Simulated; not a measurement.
# Charge state −1 of As_S in Ga2S3 (Cc), part 2 of 2

One charge state (−1) of a substitutional impurity in Ga2S3 (Cc), run in a cell of 40 host atoms with 1 S taken out and 1 As put in.

Plane-wave PAW DFT, PBEsol; relaxation and single points of a defect supercell at fixed charge in a uniform background.

So far: Set-up; Relaxing the atoms, PBEsol.

### 3. Single point

Level of this step: plane-wave PAW DFT, PBEsol; single point of a charged defect supercell on the structure relaxed with PBEsol.

This run also reports how far each state near the gap is spread.

Contents of qm1.point/input.yaml:

```yaml
crystal:
  checkpoint: "../qm1.relax.run"
  host: checkpoint
total_charge: -1
basis:
  ecutwfc: 420
  xc_grid: 2
hamiltonian:
  xc: pbesol
kpoints:
  mp_grid: { grid: [1, 1, 1], shift: [0.25, 0.25, 0.25] }
scf:
  occupations: { method: fixed }
  max_iter: 100
output:
  forces: true
  eigenvalues: true
  charged_corrections:
    epsilon: [[6.16, 0.0, -0.09], [0.0, 6.28, 0.0], [-0.09, 0.0, 6.43]]
    static_epsilon: [[9.45, 0.0, -1.87], [0.0, 9.32, 0.0], [-1.87, 0.0, 12.55]]
    defect_position: [0.212837, 0.784322, 0.375729]
  eigenstates: { localisation: true }
  populations: true
  band_densities: [{ bands: [v1, v1] }, { bands: [c1, c1] }]
  write_density: true
  write_potential: true
  volumetric_format: npy
checkpoint:
  read: "../qm1.relax.run"
  write: "../qm1.point.run"
  compress: false
  write_wavefunctions: false
  write_every: 100000
```

Command:

```sh
$ dft run input.yaml --threads 2 --pin off --max-ram 3768MiB --backend cpu --events-out ev --progress --plain --runs-dir out
```

Numbers of over 12 decimals in the logs are rounded to 6 here.

The program printed:

```text
[...]
crystal.checkpoint: the structure is that of <dir>, a `relax` run, at its step 8: its result, under pbesol at a charge of -1 e; 40 atoms read, 0 with a starting moment; crystal.structure_sha256 for this input is
[...]
Crystal: 40 atoms, lattice volume = 853.735 Å³
Basis set: ecut = 420 eV, 16707 PW (Γ), exchange–correlation on 128×144×180 points (8 copies of the dense FFT grid, shifted against one another)
Bands: 221, of which v1, the nominal top of the filled ones, is band 181 counted from 1 (180 counted from 0)
Symmetry: 1 space group operations
[...]
k-points: 1
[...]
SCF iter   1: F=—  HF=-85076.446527 eV  |F-HF|=—  |Δ(HF+E_count)|=         —  Δρ=2.89e-6  dr2=7.42e-8  ethr=6.48e-11  ⟨swp⟩=3.0  Hψ=550  notcnv=0
[...]
SCF iter   2: F=-85076.446527 eV  HF=-85076.446527 eV  |F-HF|=7.29e-9  |Δ(HF+E_count)|=   6.21e-9  Δρ=1.52e-6  dr2=2.78e-8  ethr=2.05e-11  ⟨swp⟩=7.0  Hψ=1304  notcnv=0
SCF 1 converged in 2 iterations: F = -85076.446527 eV  dr2 = 2.78e-8
[...]
SCF converged after 2 iterations
Free energy (F): -85076.446527 eV
[...]
Internal energy: -85076.446527 eV  (E = F + TS)
E sigma→0 (E₀):  -85076.446527 eV
Fermi energy:    5.814365 eV
[...]
--- Forces (eV/Å), atoms counted from 1 ---
  atom   1  Ga    -0.00278957     0.00038936     0.00292628
  atom   2  Ga     0.00097910     0.00321961     0.00036003
  [... 2 atoms left out ...]
  atom   5  Ga     0.00268463     0.00050788    -0.00186328
  [... 7 atoms left out ...]
  atom  13  Ga     0.00044739     0.00026617    -0.00228118
  [... 7 atoms left out ...]
  atom  21  As     0.00150222     0.00378796    -0.00460477
  [... 5 atoms left out ...]
  atom  27  S     -0.00044818    -0.00152400     0.00233258
  [... 2 atoms left out ...]
  atom  30  S      0.00263012     0.00062395    -0.00042357
  atom  31  S      0.00359719    -0.00048845    -0.00229860
  [... 1 atom left out ...]
  atom  33  S     -0.00111047     0.00100741    -0.00008376
  [... 2 atoms left out ...]
  atom  36  S     -0.00051327     0.00082461     0.00231849
  [... 1 atom left out ...]
  atom  38  S     -0.00112707    -0.00132585    -0.00155882
  [... 2 atoms left out ...]
  max |Σ_I F_I| component: 1.36e-5 eV/Å
[...]
F Makov-Payne    = n/a  (the rows are of the electrons' constant alone; dft place-levels tells what screens the charge)
[...]
--- Band table (eV) ---
[...]
--- Löwdin populations: 40 sites ---
  site symbol       q [e]
     0     Ga     12.8203
     1     Ga     12.7384
  [... 2 atoms left out ...]
     4     Ga     12.8224
  [... 7 atoms left out ...]
    12     Ga     12.8270
  [... 7 atoms left out ...]
    20     As     15.0928
  [... 5 atoms left out ...]
    26      S      6.1045
  [... 2 atoms left out ...]
    29      S      6.0959
    30      S      6.0985
  [... 1 atom left out ...]
    32      S      6.2133
  [... 2 atoms left out ...]
    35      S      6.2029
  [... 1 atom left out ...]
    37      S      6.2005
  [... 2 atoms left out ...]
  spilling = 0.004487 (of n_electrons = 362.000000)
--- Band densities, each state counted as filled ---
  window                                       electrons  max residual (eV)  cut levels
  bands: [v1, v1]                               2.000000             2.2e-9           0
  bands: [c1, c1]                               2.000000             5.2e-5           0
```

The job ended after 16 s (2 threads of Arm Neoverse V2, shared host; peak memory 1.3 GiB).

From eigenstates.tsv, first k-point; energies on the run's zero. The participation number counts the atoms that a state is spread over, of 40; bands count from 0.

```tsv
spin	band	energy (eV)	occupation	participation	largest share on	share
both	175	5.049	2.00	14.8	S33	0.18
both	176	5.213	2.00	16.3	S39	0.13
both	177	5.298	2.00	13.0	S40	0.18
both	178	5.454	2.00	12.6	S33	0.15
both	179	5.682	2.00	11.5	S34	0.20
both	180	5.814	2.00	8.3	As21	0.25
both	181	8.187	0.00	33.8	Ga11	0.05
both	182	8.315	0.00	30.5	Ga2	0.07
both	183	8.326	0.00	34.3	Ga6	0.05
both	184	8.418	0.00	24.4	Ga16	0.12
both	185	8.496	0.00	27.6	Ga8	0.09
```

Under PBEsol at one point at (¼, ¼, ¼), the highest filled state is spread over 8 of 40 atoms, and the lowest empty one, 2.37 eV above it, is spread over 34 of 40 atoms.

Löwdin populations of the atoms near the centre, and their excess over far atoms of the same element, which can also hold differences between inequivalent host sites (the log counts sites from 0):

```tsv
atom	distance from the centre (Å)	electrons	excess
As21	0.39	15.093	-
Ga5	2.21	12.822	0.077
Ga13	2.21	12.827	0.082
Ga1	2.22	12.820	0.075
S38	3.54	6.200	0.076
S27	3.62	6.104	-0.020
S30	3.65	6.096	-0.029
S36	3.67	6.203	0.078
```

Smooth density of the highest filled band in the ab plane at fractional z = 0.380, through the centre, with atoms of Ga and As and S within 0.45 Å of it.

Ten even steps from '0' (0.00 × 1e-2 Å⁻³) to '9' (4.00 × 1e-2 Å⁻³), each cell a mean:
```
011111000000000000000000000
113433211000000000000000000
125776420000000000000000000
136898520000000000000000000
134688731100000000000000000
012335656410000000000000000
000101369620000000000000000
000000366410000000000000000
000000122100000000000000000
000000000000000000000000000
000000000000000000000000000
000000000000000000000000000
000000000000000000000000000
000000000000000000000000000
000000000000000000000000000
000000000000000000000000000
000000000000000000000000000
000000000000000000000000000
000000000000000000000000000
000000000000000000000000000
000000000000000000000000000
000000000000000000000000000
000000000000000000000000000
000000000000000000000000000
```
Columns run along a (9.5 Å), rows up along b (9.6 Å). Atoms in or near the plane, at fractional coordinates: Ga at (0.02, 0.87), Ga at (0.51, 0.38), As at (0.24, 0.74), S at (0.72, 0.28), S at (0.04, 0.45), S at (0.54, 0.96).

Smooth density of the lowest empty band in the ab plane at fractional z = 0.380, through the centre, with atoms of Ga and As and S within 0.45 Å of it.

Ten even steps from '_' (0.00 × 1e-2 Å⁻³) to '@' (2.75 × 1e-2 Å⁻³), each cell a mean:
```
________________________::**++--::____________________
________________________::==::________________........
__________________________::::..__________............
..__________......________________________............
______________....__________________________....______
________....____..____________________________________
________....__________________________________________
__________..__________________________________________
______________________________________________________
______________________________________________________
::::________________________________________________..
@@**::______..____________________________________..++
@@==..____....................____________________::%%
**..______........::----::......__________________::##
==..______......::::--====::....____::::..__________--
..________........::----==--::..____--++--..__________
______________........::::::::..__....::--::__________
____________________..............--==..__..__________
______________________________....--==::______________
__________________________________......______________
______________________________________________________
______________________________________________________
__________________________..--::..____________________
________________________..++%%**::____________________
```
Columns run along a (9.5 Å), rows up along b (9.6 Å). Atoms in or near the plane, at fractional coordinates: Ga at (0.02, 0.87), Ga at (0.51, 0.38), As at (0.24, 0.74), S at (0.72, 0.28), S at (0.04, 0.45), S at (0.54, 0.96).

Valence density in the ab plane at fractional z = 0.380, through the centre, with atoms of Ga and As and S within 0.45 Å of it. It is the smooth field of the valence electrons, not physical close to the nuclei.

Ten steps, logarithmic in the rise over the least value, from '0' (0 e/Å³) to '9' (13 e/Å³), each cell a mean:
```
432100001112443443100001123
764211111112343443100001135
874222222111244443100001135
443334543211123321000000123
222347874210001110000001111
011248995310000000000011000
001235774210000000000000000
000123432100000000000000000
001122221000000000000000000
111111110000001100000000001
332211100000111100000000012
444321000011222110000000123
434421000012454310000001234
434421000013688521111111234
444320000012588533333211123
333210000012344334444321112
111100000111112234434431000
000000000110000124434431000
000000000000000013444421000
000000000000000012333210000
000000000000000011121100000
110000000000111111110000000
110000000001233322100000001
211000000012344442100000112
```
Columns run along a (9.5 Å), rows up along b (9.6 Å). Atoms in or near the plane, at fractional coordinates: Ga at (0.02, 0.87), Ga at (0.51, 0.38), As at (0.24, 0.74), S at (0.72, 0.28), S at (0.04, 0.45), S at (0.54, 0.96).

### 4. A variation

The first relaxation is repeated from another random start, with a change in its input.

Contents of qm1.try0/input.yaml:

```yaml
crystal:
  lattice:
    - [-3.60433986, 6.3936477, 6.00532851]
    - [7.51825007, 0.0, 5.99686304]
    - [11.12258993, 6.3936477, -0.00846546]
  atoms:
    - { symbol: Ga, position: [0.32505028, 0.05559393, 0.24172776] }
    - { symbol: Ga, position: [0.32505028, 0.05559393, 0.74172776] }
[... 2 atom lines left out ...]
    - { symbol: Ga, position: [0.00827224, 0.87237197, 0.42494972] }
[... 7 atom lines left out ...]
    - { symbol: Ga, position: [0.15922358, 0.71234853, 0.24405346] }
[... 3 atom lines left out ...]
    - { symbol: S, position: [0.36963043, 0.1252303, 0.03409942] }
[... 2 atom lines left out ...]
    - { symbol: S, position: [0.86963043, 0.6252303, 0.53409942] }
    - { symbol: As, position: [0.21590058, 0.77896014, 0.38036957] }
[... 5 atom lines left out ...]
    - { symbol: S, position: [0.54028686, 0.94651973, 0.37604038] }
[... 1 atom line left out ...]
    - { symbol: S, position: [0.37395962, 0.61284697, 0.20971314] }
    - { symbol: S, position: [0.37395962, 0.61284697, 0.70971314] }
[... 2 atom lines left out ...]
    - { symbol: S, position: [0.05019046, 0.96692292, 0.03646361] }
[... 2 atom lines left out ...]
    - { symbol: S, position: [0.55019046, 0.46692292, 0.53646361] }
[... 1 atom line left out ...]
    - { symbol: S, position: [0.21353639, 0.30357699, 0.69980954] }
[... 1 atom line left out ...]
    - { symbol: S, position: [0.71353639, 0.80357699, 0.69980954] }
  host:
    repeats: [1, 1, 1]
    atoms:
      - { symbol: Ga, position: [0.32505028, 0.05559393, 0.24172776] }
      - { symbol: Ga, position: [0.32505028, 0.05559393, 0.74172776] }
      # ... 38 more atoms of the perfect host
total_charge: -1
basis:
  ecutwfc: 420
  xc_grid: 2
hamiltonian:
  xc: pbesol
kpoints:
  mp_grid: { grid: [1, 1, 1], shift: [0.25, 0.25, 0.25] }
scf:
  occupations: { method: gaussian, width: 0.2 }
  max_iter: 100
output:
  forces: true
  charged_corrections:
    epsilon: [[6.16, 0.0, -0.09], [0.0, 6.28, 0.0], [-0.09, 0.0, 6.43]]
    static_epsilon: [[9.45, 0.0, -1.87], [0.0, 9.32, 0.0], [-1.87, 0.0, 12.55]]
    defect_position: [0.212837, 0.784322, 0.375729]
relax:
  f_tol: 0.01
  max_steps: 40
  random_displacement: { seed: 10044 }
```

The program printed:

```text
[...]
Crystal: 40 atoms, lattice volume = 853.735 Å³
Basis set: ecut = 420 eV, 16707 PW (Γ), exchange–correlation on 128×144×180 points (8 copies of the dense FFT grid, shifted against one another)
Bands: 221, of which v1, the nominal top of the filled ones, is band 181 counted from 1 (180 counted from 0)
Symmetry: 1 space group operations
k-points: 1
[...]
SCF iter   1: F=—  HF=-85075.782291 eV  |F-HF|=—  |Δ(HF+E_count)|=         —  Δρ=1.13e-2  dr2=7.32e-1  ethr=1.77e-3  ⟨swp⟩=6.0  Hψ=944  notcnv=0
[...]
SCF iter   8: F=-85075.466656 eV  HF=-85075.466657 eV  |F-HF|=8.67e-7  |Δ(HF+E_count)|=   7.41e-6  Δρ=9.98e-6  dr2=9.29e-7  ethr=6.91e-10  ⟨swp⟩=4.0  Hψ=768  notcnv=0
SCF 1 converged in 8 iterations: F = -85075.466656 eV  dr2 = 9.29e-7
[...]
relax step   1: F+E_penalty+E_count = -85075.46665589 eV  Δ(F+E_penalty+E_count) = +0.000e0 eV  max|allowed force component| = 1.239e0 eV/Å  Δτ_max = 0.0000 Å  (8 SCF iters, dr2 threshold 2.50e-6 eV, accepted)
[...]
relax step   2: F+E_penalty+E_count = -85076.26163993 eV  Δ(F+E_penalty+E_count) = -7.950e-1 eV  max|allowed force component| = 5.744e-1 eV/Å  Δτ_max = 0.1961 Å  (5 SCF iters, dr2 threshold 9.60e-5 eV, accepted)
[...]
relax step   5: F+E_penalty+E_count = -85076.44470682 eV  Δ(F+E_penalty+E_count) = -6.039e-3 eV  max|allowed force component| = 3.939e-2 eV/Å  Δτ_max = 0.0321 Å  (7 SCF iters, dr2 threshold 1.75e-7 eV, accepted)
[...]
atom  39  S     -0.00005683    -0.00125980    -0.00096109
  atom  40  S     -0.00121673    -0.00074224    -0.00124162
  max |Σ_I F_I| component: 1.06e-5 eV/Å
[...]
--- Band table (eV) ---
[...]
--- Relaxed structure (9 steps of the walk, 9 accepted, 0 SCFs on fresh bases) ---
  F+E_penalty+E_count = -85076.44656679 eV   max|allowed force component| = 5.045e-3 eV/Å
  atoms:
    - { symbol: Ga, position: [0.314808, 0.046367, 0.246496] }
    - { symbol: Ga, position: [0.320957, 0.056961, 0.740188] }
    - { symbol: Ga, position: [0.824174, 0.555916, 0.242438] }
    - { symbol: Ga, position: [0.822424, 0.558789, 0.739335] }
    - { symbol: Ga, position: [0.018541, 0.864758, 0.427754] }
    - { symbol: Ga, position: [0.008425, 0.871068, 0.928555] }
    - { symbol: Ga, position: [0.505894, 0.375474, 0.420828] }
    - { symbol: Ga, position: [0.507616, 0.371880, 0.927808] }
[...]
- { symbol: Ga, position: [0.161946, 0.711325, 0.253656] }
    - { symbol: Ga, position: [0.155684, 0.717114, 0.742120] }
    - { symbol: Ga, position: [0.663015, 0.213599, 0.244787] }
    - { symbol: Ga, position: [0.657990, 0.212866, 0.744149] }
    - { symbol: S, position: [0.370549, 0.127555, 0.032971] }
    - { symbol: S, position: [0.366566, 0.127318, 0.532680] }
    - { symbol: S, position: [0.868960, 0.624670, 0.035215] }
    - { symbol: S, position: [0.862879, 0.626673, 0.533518] }
    - { symbol: As, position: [0.239896, 0.736430, 0.416462] }
    - { symbol: S, position: [0.214741, 0.779378, 0.880529] }
    - { symbol: S, position: [0.716340, 0.279340, 0.382097] }
    - { symbol: S, position: [0.713713, 0.281887, 0.878999] }
    - { symbol: S, position: [0.036684, 0.445139, 0.376738] }
[...]
- { symbol: S, position: [0.219600, 0.317275, 0.185061] }
    - { symbol: S, position: [0.206063, 0.299426, 0.703208] }
    - { symbol: S, position: [0.712990, 0.809217, 0.193593] }
    - { symbol: S, position: [0.711051, 0.805422, 0.699898] }
[key lines of the parts left out:]
SCF converged after 5 iterations
Free energy (F): -85076.446567 eV
Fermi energy:    7.000238 eV
```

The job ended after 1.8 min (2 threads; peak memory 1.4 GiB; 3.5 min of CPU time).

What was changed: wide smearing. The energy stays within 0.1 meV, so this change doesn't matter here.

### 5. Results

* charge: −1
* total moment: none, the run has no spin polarisation
* energy gained in the first finished relaxation of this state as set up: 1.17 eV, from the randomly displaced start
* largest displacement from the ideal sites: 0.40 Å
* neighbours of As21: Ga 2.38, Ga 2.39, Ga 2.39, S 3.26, S 3.34, S 3.35 Å
* move of As21 off its site: 0.40 Å
* highest filled state at the first k-point: spread over 8 of 40 atoms
* lowest empty state at the first k-point: 2.37 eV above it, spread over 34 of 40 atoms

What this shows: At charge −1 the cell relaxes by 1.17 eV from its start (a figure that depends in part on that start) in its first finished relaxation; after the last one (PBEsol) atoms stand up to 0.40 Å from the ideal sites; at the first k-point the highest filled state is spread over 8 of 40 atoms and the lowest empty one lies 2.37 eV above it. The energy fell by 1.173 eV from the randomly displaced start; against the sites as typed, As21 ends farthest off, by 0.40 Å, once the mean shift is taken out. Keep in mind: one k-point off the zone centre stands for the whole zone; PBEsol makes the gap too small and tends to spread out bound carriers.

[Logs are printed without paths, hosts, clocks, repeated set-up lines and the standing remarks that a program may print on its own settings, such as how far it seeks lower states.]

[Hosts, paths, dates, database ids (printed as entryN), source tags and the programs' standing remarks are cut or masked in the printed files.]

[A defect's name tells the site on which it was built; relaxed atoms can leave that site.]

[For some hosts the program warned that the k-mesh of the response run may be too coarse for force constants and the static dielectric constant; such warnings are not shown here.]
